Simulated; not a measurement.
# Be3N2 (P6_3/mmc): Rh_Be, q = −1

Aim: the structure, spin and electronic states of Rh_Be in Be3N2 (P6_3/mmc) with charge −1. The model is a cell of 120 host atoms with 1 Be taken out and 1 Rh put in.

Calculated with an electronic-structure code; plane-wave PAW DFT, PBEsol; relaxation and single points of a defect supercell at fixed charge in a uniform background.

### 1. The starting structure

The cell holds 120 atoms: 71 Be, 48 N and 1 Rh. Its edges and angles: a = 9.829 Å, b = 9.829 Å, c = 9.710 Å, α = 90.0°, β = 90.0°, γ = 120.0°. It derives from Be3N2 (space group P6_3/mmc). Nearest the centre at fractional (0.500, 0.500, 0.750): Rh106 at 0.00 Å, N118 at 1.64 Å, N119 at 1.64 Å, N30 at 1.64 Å, Be94 at 2.34 Å, Be97 at 2.34 Å, Be9 at 2.34 Å, Be6 at 2.34 Å. The cell carries charge −1.

Known beforehand: the electronic dielectric constant, (4.54, 4.54, 5.47), and the static one, (11.71, 11.71, 32.82), computed on the host (DFPT, PBEsol).

The cell's shortest repeat is 9.7 Å.

### 2. Relaxation, PBEsol

Random displacements of about 0.05 Å break the site symmetry at the start, so that the relaxation can reach a distorted minimum if there is one. Forces are taken at one point at (¼, ¼, ¼). The cell holds 1 electron more than the neutral one, with a uniform background that keeps it neutral on the whole.

Contents of qm1.relax/input.yaml:

```yaml
crystal:
  lattice:
    - [8.51188336, 4.91433815, 0.0]
    - [-8.51188336, 4.91433815, 0.0]
    - [0.0, 0.0, 9.71005664]
  atoms:
    - { symbol: Be, position: [0.0, 0.33333333, 0.07824696] }
    - { symbol: Be, position: [0.16666667, 0.16666667, 0.07824696] }
    - { symbol: Be, position: [0.33333333, 0.0, 0.07824696] }
    - { symbol: Be, position: [0.0, 0.16666667, 0.57824696] }
    - { symbol: Be, position: [0.16666667, 0.0, 0.57824696] }
    - { symbol: Be, position: [0.33333333, 0.33333333, 0.57824696] }
    - { symbol: Be, position: [0.0, 0.16666667, 0.92175304] }
    - { symbol: Be, position: [0.16666667, 0.0, 0.92175304] }
    - { symbol: Be, position: [0.33333333, 0.33333333, 0.92175304] }
    - { symbol: Be, position: [0.0, 0.33333333, 0.42175304] }
    - { symbol: Be, position: [0.16666667, 0.16666667, 0.42175304] }
    - { symbol: Be, position: [0.33333333, 0.0, 0.42175304] }
    - { symbol: Be, position: [0.0, 0.0, 0.25] }
    - { symbol: Be, position: [0.16666667, 0.33333333, 0.25] }
    - { symbol: Be, position: [0.33333333, 0.16666667, 0.25] }
    - { symbol: Be, position: [0.0, 0.0, 0.75] }
    - { symbol: Be, position: [0.16666667, 0.33333333, 0.75] }
    - { symbol: Be, position: [0.33333333, 0.16666667, 0.75] }
    - { symbol: "N", position: [0.0, 0.0, 0.0] }
    - { symbol: "N", position: [0.16666667, 0.33333333, 0.0] }
    - { symbol: "N", position: [0.33333333, 0.16666667, 0.0] }
    - { symbol: "N", position: [0.0, 0.0, 0.5] }
    - { symbol: "N", position: [0.16666667, 0.33333333, 0.5] }
    - { symbol: "N", position: [0.33333333, 0.16666667, 0.5] }
    - { symbol: "N", position: [0.0, 0.33333333, 0.25] }
    - { symbol: "N", position: [0.16666667, 0.16666667, 0.25] }
    - { symbol: "N", position: [0.33333333, 0.0, 0.25] }
    - { symbol: "N", position: [0.0, 0.16666667, 0.75] }
    - { symbol: "N", position: [0.16666667, 0.0, 0.75] }
    - { symbol: "N", position: [0.33333333, 0.33333333, 0.75] }
    - { symbol: Be, position: [0.0, 0.83333333, 0.07824696] }
    - { symbol: Be, position: [0.16666667, 0.66666667, 0.07824696] }
    - { symbol: Be, position: [0.33333333, 0.5, 0.07824696] }
    - { symbol: Be, position: [0.0, 0.66666667, 0.57824696] }
    - { symbol: Be, position: [0.16666667, 0.5, 0.57824696] }
    - { symbol: Be, position: [0.33333333, 0.83333333, 0.57824696] }
    - { symbol: Be, position: [0.0, 0.66666667, 0.92175304] }
    - { symbol: Be, position: [0.16666667, 0.5, 0.92175304] }
    - { symbol: Be, position: [0.33333333, 0.83333333, 0.92175304] }
    - { symbol: Be, position: [0.0, 0.83333333, 0.42175304] }
    - { symbol: Be, position: [0.16666667, 0.66666667, 0.42175304] }
    - { symbol: Be, position: [0.33333333, 0.5, 0.42175304] }
    - { symbol: Be, position: [0.0, 0.5, 0.25] }
    - { symbol: Be, position: [0.16666667, 0.83333333, 0.25] }
    - { symbol: Be, position: [0.33333333, 0.66666667, 0.25] }
    - { symbol: Be, position: [0.0, 0.5, 0.75] }
    - { symbol: Be, position: [0.16666667, 0.83333333, 0.75] }
    - { symbol: Be, position: [0.33333333, 0.66666667, 0.75] }
    - { symbol: "N", position: [0.0, 0.5, 0.0] }
    - { symbol: "N", position: [0.16666667, 0.83333333, 0.0] }
    - { symbol: "N", position: [0.33333333, 0.66666667, 0.0] }
    - { symbol: "N", position: [0.0, 0.5, 0.5] }
    - { symbol: "N", position: [0.16666667, 0.83333333, 0.5] }
    - { symbol: "N", position: [0.33333333, 0.66666667, 0.5] }
    - { symbol: "N", position: [0.0, 0.83333333, 0.25] }
    - { symbol: "N", position: [0.16666667, 0.66666667, 0.25] }
    - { symbol: "N", position: [0.33333333, 0.5, 0.25] }
    - { symbol: "N", position: [0.0, 0.66666667, 0.75] }
    - { symbol: "N", position: [0.16666667, 0.5, 0.75] }
    - { symbol: "N", position: [0.33333333, 0.83333333, 0.75] }
    - { symbol: Be, position: [0.5, 0.33333333, 0.07824696] }
    - { symbol: Be, position: [0.66666667, 0.16666667, 0.07824696] }
    - { symbol: Be, position: [0.83333333, 0.0, 0.07824696] }
    - { symbol: Be, position: [0.5, 0.16666667, 0.57824696] }
    - { symbol: Be, position: [0.66666667, 0.0, 0.57824696] }
    - { symbol: Be, position: [0.83333333, 0.33333333, 0.57824696] }
    - { symbol: Be, position: [0.5, 0.16666667, 0.92175304] }
    - { symbol: Be, position: [0.66666667, 0.0, 0.92175304] }
    - { symbol: Be, position: [0.83333333, 0.33333333, 0.92175304] }
    - { symbol: Be, position: [0.5, 0.33333333, 0.42175304] }
    - { symbol: Be, position: [0.66666667, 0.16666667, 0.42175304] }
    - { symbol: Be, position: [0.83333333, 0.0, 0.42175304] }
    - { symbol: Be, position: [0.5, 0.0, 0.25] }
    - { symbol: Be, position: [0.66666667, 0.33333333, 0.25] }
    - { symbol: Be, position: [0.83333333, 0.16666667, 0.25] }
    - { symbol: Be, position: [0.5, 0.0, 0.75] }
    - { symbol: Be, position: [0.66666667, 0.33333333, 0.75] }
    - { symbol: Be, position: [0.83333333, 0.16666667, 0.75] }
    - { symbol: "N", position: [0.5, 0.0, 0.0] }
    - { symbol: "N", position: [0.66666667, 0.33333333, 0.0] }
    - { symbol: "N", position: [0.83333333, 0.16666667, 0.0] }
    - { symbol: "N", position: [0.5, 0.0, 0.5] }
    - { symbol: "N", position: [0.66666667, 0.33333333, 0.5] }
    - { symbol: "N", position: [0.83333333, 0.16666667, 0.5] }
    - { symbol: "N", position: [0.5, 0.33333333, 0.25] }
    - { symbol: "N", position: [0.66666667, 0.16666667, 0.25] }
    - { symbol: "N", position: [0.83333333, 0.0, 0.25] }
    - { symbol: "N", position: [0.5, 0.16666667, 0.75] }
    - { symbol: "N", position: [0.66666667, 0.0, 0.75] }
    - { symbol: "N", position: [0.83333333, 0.33333333, 0.75] }
    - { symbol: Be, position: [0.5, 0.83333333, 0.07824696] }
    - { symbol: Be, position: [0.66666667, 0.66666667, 0.07824696] }
    - { symbol: Be, position: [0.83333333, 0.5, 0.07824696] }
    - { symbol: Be, position: [0.5, 0.66666667, 0.57824696] }
    - { symbol: Be, position: [0.66666667, 0.5, 0.57824696] }
    - { symbol: Be, position: [0.83333333, 0.83333333, 0.57824696] }
    - { symbol: Be, position: [0.5, 0.66666667, 0.92175304] }
    - { symbol: Be, position: [0.66666667, 0.5, 0.92175304] }
    - { symbol: Be, position: [0.83333333, 0.83333333, 0.92175304] }
    - { symbol: Be, position: [0.5, 0.83333333, 0.42175304] }
    - { symbol: Be, position: [0.66666667, 0.66666667, 0.42175304] }
    - { symbol: Be, position: [0.83333333, 0.5, 0.42175304] }
    - { symbol: Be, position: [0.5, 0.5, 0.25] }
    - { symbol: Be, position: [0.66666667, 0.83333333, 0.25] }
    - { symbol: Be, position: [0.83333333, 0.66666667, 0.25] }
    - { symbol: Rh, position: [0.5, 0.5, 0.75] }
    - { symbol: Be, position: [0.66666667, 0.83333333, 0.75] }
    - { symbol: Be, position: [0.83333333, 0.66666667, 0.75] }
    - { symbol: "N", position: [0.5, 0.5, 0.0] }
    - { symbol: "N", position: [0.66666667, 0.83333333, 0.0] }
    - { symbol: "N", position: [0.83333333, 0.66666667, 0.0] }
    - { symbol: "N", position: [0.5, 0.5, 0.5] }
    - { symbol: "N", position: [0.66666667, 0.83333333, 0.5] }
    - { symbol: "N", position: [0.83333333, 0.66666667, 0.5] }
    - { symbol: "N", position: [0.5, 0.83333333, 0.25] }
    - { symbol: "N", position: [0.66666667, 0.66666667, 0.25] }
    - { symbol: "N", position: [0.83333333, 0.5, 0.25] }
    - { symbol: "N", position: [0.5, 0.66666667, 0.75] }
    - { symbol: "N", position: [0.66666667, 0.5, 0.75] }
    - { symbol: "N", position: [0.83333333, 0.83333333, 0.75] }
  host:
    repeats: [2, 2, 1]
    atoms:
      - { symbol: Be, position: [0.0, 0.66666667, 0.07824696] }
      - { symbol: Be, position: [0.33333333, 0.33333333, 0.07824696] }
      # ... 28 more atoms of the perfect host
total_charge: -1
basis:
  ecutwfc: 420
  xc_grid: 2
hamiltonian:
  xc: pbesol
kpoints:
  mp_grid: { grid: [1, 1, 1], shift: [0.25, 0.25, 0.25] }
scf:
  occupations: { method: fixed }
  max_iter: 80
output:
  forces: true
  charged_corrections:
    epsilon: [4.54, 4.54, 5.47]
    static_epsilon: [11.71, 11.71, 32.82]
    defect_position: [0.5, 0.5, 0.75]
relax:
  f_tol: 0.02
  max_steps: 80
  random_displacement: { amplitude: 0.05, seed: 6993 }
checkpoint:
  write: "../qm1.relax.run"
  compress: false
  write_wavefunctions: true
  write_every: 100000
```

Launch:

```sh
dft run input.yaml --threads 8 --pin off --max-ram 22609MiB --backend cpu --events-out ev --progress --plain --runs-dir out
```

Numbers of over 12 decimals in the logs are rounded to 6 here.

Output:

```text
[... repeated set-up lines and file paths are left out, and long positions are rounded to six places ...]
Engine: dft, aarch64-unknown-linux-gnu
Pseudopotentials: kind: paw
Pseudopotential: Be, paw, valence charge 2, recommended cutoff 420 eV (normal), Be.paw
Pseudopotential: N, paw, valence charge 5, recommended cutoff 420 eV (normal), N.paw
Pseudopotential: Rh, paw, valence charge 17, recommended cutoff 420 eV (normal), Rh.paw
Functional definition: PBEsol
  exchange = pbesol_x
  correlation = pbesol_c
Crystal: 120 atoms, lattice volume = 812.349 Å³
Basis set: ecut = 420 eV, 15933 PW (Γ), exchange–correlation on 144×144×144 points (8 copies of the dense FFT grid, shifted against one another)
Bands: 320, of which v1, the nominal top of the filled ones, is band 200 counted from 1 (199 counted from 0)
Symmetry: 1 space group operations
k-points: 1
Non-local potential: Be, projectors of the file, l = 0: 2, l = 1: 2, l = 2: 1
Non-local potential: N, projectors of the file, l = 0: 2, l = 1: 2, l = 2: 1
Non-local potential: Rh, projectors of the file, l = 0: 3, l = 1: 2, l = 2: 2, l = 3: 1
PAW form: soft (Blöchl's): semilocal exchange-correlation on the pseudo side does not see the compensation charge
PAW frozen core: Be, regenerated for the run's functional, and the local potential with it (the file was generated under x = pbe(κ = 0.804, μ = 0.219515), c = pbe(β = 0.066725))
PAW frozen core: N, regenerated for the run's functional, and the local potential with it (the file was generated under x = pbe(κ = 0.804, μ = 0.219515), c = pbe(β = 0.066725))
PAW frozen core: Rh, regenerated for the run's functional, and the local potential with it (the file was generated under x = pbe(κ = 0.804, μ = 0.219515), c = pbe(β = 0.066725))
PAW one-centre angular grid: Be, 110 points (default); XC on 64 Gauss nodes
PAW one-centre angular grid: N, 110 points (default); XC on 64 Gauss nodes
PAW one-centre angular grid: Rh, 590 points (default); XC on 64 Gauss nodes
Initial density: superposition of atomic densities (neutral atoms scaled as one to the charged cell's electrons: chi_scale 0, normalization atom), corrected by the library's trained network
Initial wavefunctions: pseudopotential atomic-orbital guess
Functional: x = pbesol(κ = 0.804, μ = 0.123457), c = pbesol(β = 0.046)
SCF iter   1: F=—  HF=-31026.970973 eV  |F-HF|=—  |Δ(HF+E_count)|=         —  Δρ=2.40e-2  dr2=8.79e0  ethr=1.77e-3  ⟨swp⟩=6.0  Hψ=1309  notcnv=0  defer=117
preconditioner: auto → Resta (q_TF=auto, 2.424 Å⁻¹)  ε∞=3.8  [insulator: Δε(μ)=0.229 eV  Ē_g=15.378 eV  n_scr=198 (ndim 8)  ℏωp=25.8 eV  f_vac=0.000  ε∞_Penn≈3.8]
SCF iter   2: F=—  HF=-31025.847357 eV  |F-HF|=—  |Δ(HF+E_count)|=    1.12e0  Δρ=2.38e-2  dr2=9.32e0  ethr=1.77e-3  ⟨swp⟩=3.0  Hψ=533  notcnv=0  defer=116
SCF iter   3: F=—  HF=-31025.575317 eV  |F-HF|=—  |Δ(HF+E_count)|=   2.72e-1  Δρ=1.21e-2  dr2=2.57e0  ethr=1.77e-3  ⟨swp⟩=3.0  Hψ=529  notcnv=0  defer=117
SCF iter   4: F=—  HF=-31025.267842 eV  |F-HF|=—  |Δ(HF+E_count)|=   3.07e-1  Δρ=7.60e-3  dr2=9.95e-1  ethr=6.42e-4  ⟨swp⟩=2.0  Hψ=332  notcnv=0  defer=116
SCF iter   5: F=—  HF=-31025.513179 eV  |F-HF|=—  |Δ(HF+E_count)|=   2.45e-1  Δρ=1.86e-2  dr2=6.17e0  ethr=2.49e-4  ⟨swp⟩=3.0  Hψ=272  notcnv=0  defer=118  recentre
SCF iter   6: F=—  HF=-31025.196619 eV  |F-HF|=—  |Δ(HF+E_count)|=   3.17e-1  Δρ=1.41e-2  dr2=2.68e0  ethr=2.49e-4  ⟨swp⟩=2.0  Hψ=330  notcnv=0  defer=118
SCF iter   7: F=—  HF=-31025.215926 eV  |F-HF|=—  |Δ(HF+E_count)|=   1.93e-2  Δρ=9.01e-3  dr2=7.58e-1  ethr=2.49e-4  ⟨swp⟩=3.0  Hψ=211  notcnv=0  defer=118
SCF iter   8: F=—  HF=-31025.182191 eV  |F-HF|=—  |Δ(HF+E_count)|=   3.37e-2  Δρ=6.91e-3  dr2=5.14e-1  ethr=1.89e-4  ⟨swp⟩=1.0  Hψ=328  notcnv=0  defer=117
SCF iter   9: F=—  HF=-31025.156787 eV  |F-HF|=—  |Δ(HF+E_count)|=   2.54e-2  Δρ=4.41e-3  dr2=2.41e-1  ethr=1.28e-4  ⟨swp⟩=2.0  Hψ=205  notcnv=0  defer=116
SCF iter  10: F=—  HF=-31025.153838 eV  |F-HF|=—  |Δ(HF+E_count)|=   2.95e-3  Δρ=8.61e-3  dr2=7.66e-1  ethr=6.02e-5  ⟨swp⟩=3.0  Hψ=210  notcnv=0  defer=117  recentre
SCF iter  11: F=—  HF=-31025.152739 eV  |F-HF|=—  |Δ(HF+E_count)|=   1.10e-3  Δρ=3.93e-3  dr2=1.86e-1  ethr=6.02e-5  ⟨swp⟩=2.0  Hψ=205  notcnv=0  defer=117
SCF iter  12: F=—  HF=-31025.147985 eV  |F-HF|=—  |Δ(HF+E_count)|=   4.75e-3  Δρ=2.33e-3  dr2=6.35e-2  ethr=4.65e-5  ⟨swp⟩=1.0  Hψ=204  notcnv=0  defer=116
SCF iter  13: F=—  HF=-31025.146481 eV  |F-HF|=—  |Δ(HF+E_count)|=   1.50e-3  Δρ=2.14e-3  dr2=4.31e-2  ethr=1.59e-5  ⟨swp⟩=1.0  Hψ=204  notcnv=0  defer=116
SCF iter  14: F=—  HF=-31025.146254 eV  |F-HF|=—  |Δ(HF+E_count)|=   2.27e-4  Δρ=1.96e-3  dr2=3.48e-2  ethr=1.08e-5  ⟨swp⟩=1.0  Hψ=204  notcnv=0  defer=116
SCF iter  15: F=—  HF=-31025.145821 eV  |F-HF|=—  |Δ(HF+E_count)|=   4.33e-4  Δρ=2.35e-4  dr2=4.85e-4  ethr=8.71e-6  ⟨swp⟩=1.0  Hψ=328  notcnv=0  defer=116
SCF iter  16: F=—  HF=-31025.145828 eV  |F-HF|=—  |Δ(HF+E_count)|=   6.98e-6  Δρ=1.44e-4  dr2=1.56e-4  ethr=1.21e-7  ⟨swp⟩=3.0  Hψ=403  notcnv=0  defer=116
SCF iter  17: F=—  HF=-31025.145823 eV  |F-HF|=—  |Δ(HF+E_count)|=   4.93e-6  Δρ=7.96e-5  dr2=3.91e-5  ethr=3.89e-8  ⟨swp⟩=1.0  Hψ=204  notcnv=0  defer=116
[...]
relax step   8: F+E_penalty+E_count = -31036.95560295 eV  Δ(F+E_penalty+E_count) = -3.438e-2 eV  max|allowed force component| = 2.375e-1 eV/Å  Δτ_max = 0.0890 Å  (8 SCF iters, accepted)
relax step   9: F+E_penalty+E_count = -31036.99459811 eV  Δ(F+E_penalty+E_count) = -3.900e-2 eV  max|allowed force component| = 4.201e-1 eV/Å  Δτ_max = 0.1000 Å  (8 SCF iters, dr2 threshold 3.53e-6 eV, accepted)
relax step  10: F+E_penalty+E_count = -31037.02084246 eV  Δ(F+E_penalty+E_count) = -2.624e-2 eV  max|allowed force component| = 6.882e-1 eV/Å  Δτ_max = 0.1464 Å  (6 SCF iters, dr2 threshold 9.91e-5 eV, accepted)
relax step  11: F+E_penalty+E_count = -31037.08913563 eV  Δ(F+E_penalty+E_count) = -6.829e-2 eV  max|allowed force component| = 4.397e-1 eV/Å  Δτ_max = 0.0427 Å  (5 SCF iters, dr2 threshold 1.00e-4 eV, accepted)
relax step  12: F+E_penalty+E_count = -31037.01704321 eV  Δ(F+E_penalty+E_count) = +7.209e-2 eV  max|allowed force component| = 1.136e0 eV/Å  Δτ_max = 0.2000 Å  (7 SCF iters, dr2 threshold 7.89e-5 eV, rejected (line search))
relax step  13: F+E_penalty+E_count = -31037.16252753 eV  Δ(F+E_penalty+E_count) = -7.339e-2 eV  max|allowed force component| = 2.260e-1 eV/Å  Δτ_max = 0.1000 Å  (9 SCF iters, accepted)
relax step  14: F+E_penalty+E_count = -31037.17535131 eV  Δ(F+E_penalty+E_count) = -1.282e-2 eV  max|allowed force component| = 1.258e-1 eV/Å  Δτ_max = 0.1000 Å  (6 SCF iters, dr2 threshold 1.35e-5 eV, accepted)
relax step  15: F+E_penalty+E_count = -31037.18655898 eV  Δ(F+E_penalty+E_count) = -1.121e-2 eV  max|allowed force component| = 7.618e-2 eV/Å  Δτ_max = 0.0605 Å  (6 SCF iters, dr2 threshold 4.18e-6 eV, accepted)
relax step  16: F+E_penalty+E_count = -31037.18887313 eV  Δ(F+E_penalty+E_count) = -2.314e-3 eV  max|allowed force component| = 1.645e-2 eV/Å  Δτ_max = 0.0208 Å  (5 SCF iters, dr2 threshold 1.80e-6 eV, accepted)
[...]
relax step  17: F+E_penalty+E_count = -31037.18887349 eV  Δ(F+E_penalty+E_count) = -3.641e-7 eV  max|allowed force component| = 1.645e-2 eV/Å  Δτ_max = 0.0000 Å  (4 SCF iters, accepted)
NSCF: frozen V_eff on 1 k-points
the band table was solved once a step of the walk had ended and its energy, with any forces and stress, was formed, with the checks that follow a solve (1664 applications of the Hamiltonian). They found nothing against the state; [...]
SCF converged after 4 iterations
Free energy (F): -31037.188873 eV
Harris-Foulkes:  -31037.188874 eV  (|F-HF|=1.71e-8)
Internal energy: -31037.188873 eV  (E = F + TS)
E sigma→0 (E₀):  -31037.188873 eV
Fermi energy:    10.014102 eV
--- Per-component energies (eV) ---
  E_band       = 507.557447
  E_kinetic    = 8568.902452
  E_local      = -12921.286195  (includes V_loc(G=0)·N_el)
  E_nonlocal   = 2883.261102
  E_hartree    = 4404.484785
  E_xc         = -4554.184842
  E_vxc        = -5513.660803  (∫ρ·V_xc dr)
  E_paw        = -13492.758348  (= ΣΔE_a)
  E_vpaw       = -1318.644929  (= ΣTr[D̂ρ^β])
  E_aug_tail   = 0.005524  (compensation charges beyond the density's cutoff)
  E_ewald      = -15927.915018
  E_core_change = 2.301668  (= ΣΔE_core)
  E_smearing   = -0.000000  (= −TS)
  E_closure    = 0.000000  (closes the sum)
  E_deformation_potential = -19.015925  (in the stress; not in F)
  Σ components = -31037.188873   (vs F -31037.188873, Δ=0.00e0)
--- Forces (eV/Å), atoms counted from 1 ---
  atom   1  Be    -0.00157609    -0.00011739     0.00012560
  atom   2  Be     0.00108712     0.00143323    -0.00006817
  [... 3 atoms left out ...]
  atom   6  Be     0.00273842     0.00084947    -0.00214189
  [... 2 atoms left out ...]
  atom   9  Be    -0.00034571     0.00058612    -0.00186093
  [... 20 atoms left out ...]
  atom  30  N     -0.00149260     0.01061807    -0.00115009
  [... 63 atoms left out ...]
  atom  94  Be     0.00131562    -0.00281847     0.01258371
  atom  95  Be     0.00065841    -0.00185401     0.00320597
  [... 1 atom left out ...]
  atom  97  Be     0.00665255    -0.00501814     0.00033855
  atom  98  Be    -0.00571110    -0.00612296    -0.01283937
  [... 7 atoms left out ...]
  atom 106  Rh     0.00751415     0.00432490     0.00677101
  [... 11 atoms left out ...]
  atom 118  N      0.01446024     0.01199239    -0.00398588
  atom 119  N     -0.01645232     0.00995009    -0.00143311
  [... 1 atom left out ...]
  max |Σ_I F_I| component: 1.45e-5 eV/Å
--- Charged-cell corrections in eV (Makov–Payne, q = -1.000 e, ε = [11.710, 11.710, 32.820]) ---
  F (periodic)     = -31037.188873  (uncorrected; the corrections below are reported, never added to it)
  E_corr1          = +0.124288  (monopole, q²α_M/2ε̄L, of the cell on which ε is isotropic)
  F Makov-Payne    = -31037.064586  (F + E_corr1; no measured alignment; for a localised charge, not one spread in a band: unchecked)
  no potential alignment in this run, which stands beside a crystal: run the host's input off dft write-host-input, and read the two finished runs by dft place-levels (neither reads a slab, a wire or a sheet, whose cell leaves a vacuum)
--- Band table (eV) ---
  k-point 0: bands = ["-67.7381", "-36.0910", "-35.8830", "-35.4207", [... 312 left out ...] "19.7928", "19.8219", "19.8776", "19.9112"]
--- Relaxed structure (17 steps of the walk, 15 accepted, 0 SCFs on fresh bases) ---
  F+E_penalty+E_count = -31037.18887349 eV   max|allowed force component| = 1.645e-2 eV/Å
  atoms:
    - { symbol: Be, position: [0.002461, 0.332630, 0.078856] }
    - { symbol: Be, position: [0.169266, 0.171243, 0.077134] }
    [... 3 atoms left out ...]
    - { symbol: Be, position: [0.341270, 0.343532, 0.581362] }
    [... 2 atoms left out ...]
    - { symbol: Be, position: [0.347924, 0.344978, 0.923476] }
    [... 20 atoms left out ...]
    - { symbol: N, position: [0.335451, 0.335062, 0.752256] }
    [... 63 atoms left out ...]
    - { symbol: Be, position: [0.497172, 0.675625, 0.582829] }
    - { symbol: Be, position: [0.668155, 0.489514, 0.579524] }
    [... 1 atom left out ...]
    - { symbol: Be, position: [0.489246, 0.671521, 0.918397] }
    - { symbol: Be, position: [0.684286, 0.496818, 0.913312] }
    [... 7 atoms left out ...]
    - { symbol: Rh, position: [0.550045, 0.548610, 0.755901] }
    [... 11 atoms left out ...]
    - { symbol: N, position: [0.485477, 0.705237, 0.750406] }
    - { symbol: N, position: [0.707042, 0.484730, 0.745796] }
    [... 1 atom left out ...]
```

It took 2.3 min on 8 threads of Arm Neoverse V2, shared host; peak memory 1.8 GiB; 16 min of CPU time.

[end of part 1 of 2]

[Logs are printed without paths, hosts, clocks, repeated set-up lines and the standing remarks that a program may print on its own settings, such as how far it seeks lower states.]

[Hosts, paths, dates, database ids (printed as entryN), source tags and the programs' standing remarks are cut or masked in the printed files.]

[A defect's name tells the site on which it was built; relaxed atoms can leave that site.]

[For some hosts the program warned that the k-mesh of the response run may be too coarse for force constants and the static dielectric constant; such warnings are not shown here.]
